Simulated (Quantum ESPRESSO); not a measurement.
# KF (Carobbiite): heat capacity C_V against temperature, fitted and tested on a withheld row

System: KF (Carobbiite), 1 K and 1 F in the cell, space group Fm-3m. Cell as run: a = 3.647, b = 3.647, c = 3.647 Å, angles 60.0, 60.0, 60.0°, 2 atoms. From the study “KF (Carobbiite): from the cell to the phonon bands”.

Method: DFT LDA, scalar-relativistic, plane waves, PseudoDojo norm-conserving pseudopotentials (Quantum ESPRESSO 7.5). Settings shared by all rows: cutoff 92 Ry, 8×8×8 k-mesh, fixed occupations, 4×4×4 q-mesh, acoustic sum rule “crystal”, DOS mesh 15×15×15. These are harmonic frequencies at zero temperature: anharmonic shifts and linewidths and thermal expansion are left out.

Harmonic thermodynamic functions per atom, summed over the density of states scaled to three modes an atom; melting is ignored.

Computed values, one withheld:

```csv
temperature (K),heat capacity C_V (J/mol-atom/K)
0,0.00
50,5.65
100,14.90
200,21.57
300,?
400,24.02
500,24.35
600,24.53
700,24.64
800,24.71
900,24.76
1000,24.79
```

Q: What heat capacity C_V should the row at temperature = 300 K hold? Fit a suitable law to the other rows.

**Law.** At high temperature the harmonic heat capacity approaches 3R as C_V = 3R (1 − Θ²/20T² + b/T⁴), a parabola in 1/T², with Θ the second-moment Debye temperature. Only rows above 0.85 × 3R are used. In symbols, C_V = c0 + c1 w + c2 w², w = 10⁴/T², with heat capacity C_V in J/mol-atom/K.

**Fit.** Least squares on 8 rows gives c0 = 24.9455, c1 = -15.1977 and c2 = 6.7818.

| temperature (K) | w | computed | fit | computed − fit |
| --- | --- | --- | --- | --- |
| 200 | 0.25 | 21.57 | 21.570 | 0.000 |
| 400 | 0.0625 | 24.02 | 24.022 | -0.002 |
| 500 | 0.04 | 24.35 | 24.348 | 0.002 |
| 600 | 0.027778 | 24.53 | 24.529 | 0.001 |
| 700 | 0.020408 | 24.64 | 24.638 | 0.002 |
| 800 | 0.015625 | 24.71 | 24.710 | 0.000 |
| 900 | 0.012346 | 24.76 | 24.759 | 0.001 |
| 1000 | 0.01 | 24.79 | 24.794 | -0.004 |

The intercept, 24.95, stands against 3R = 24.94 J/(mol K). From the linear term, Θ = √(−20 × 10⁴ c1 / c0) = 349 K.

**Prediction.** At temperature = 300 K, w = 0.11111, so the law predicts 23.341 J/mol-atom/K. The computed value is 23.34 J/mol-atom/K, within one unit of its last digit of the prediction. The row lies between fitted rows, so this is an interpolation. The miss is of the size of the rounding of the printed values.

Wall times in the study that this comes from, which may hold more runs than are used here (LDA, KF, 2 atoms, k-mesh 8×8×8, cutoff 92 Ry), on shared hosts:

| program | run | q-mesh | hardware | wall time |
| --- | --- | --- | --- | --- |
| Quantum ESPRESSO's pw.x | SCF | – | 4 MPI ranks of Arm Neoverse V2 | 6.4 s |
| Quantum ESPRESSO's ph.x | phonons by linear response | 4×4×4 | 4 MPI ranks of Arm Neoverse V2 | 36 min |
| Quantum ESPRESSO's matdyn.x | phonon density of states | 4×4×4 | 1 thread of Arm Neoverse V2 | 2.8 s |

Each time is that of one step. Some steps read the files of earlier runs, which need not all be listed here.

[Host names and launcher messages were left out of these logs when they were recorded.]

[Logs are printed without paths, hosts, clocks, repeated set-up lines and the standing remarks that a program may print on its own settings, such as how far it seeks lower states.]

[Hosts, paths, dates, database ids (printed as entryN), source tags and the programs' standing remarks are cut or masked in the printed files.]
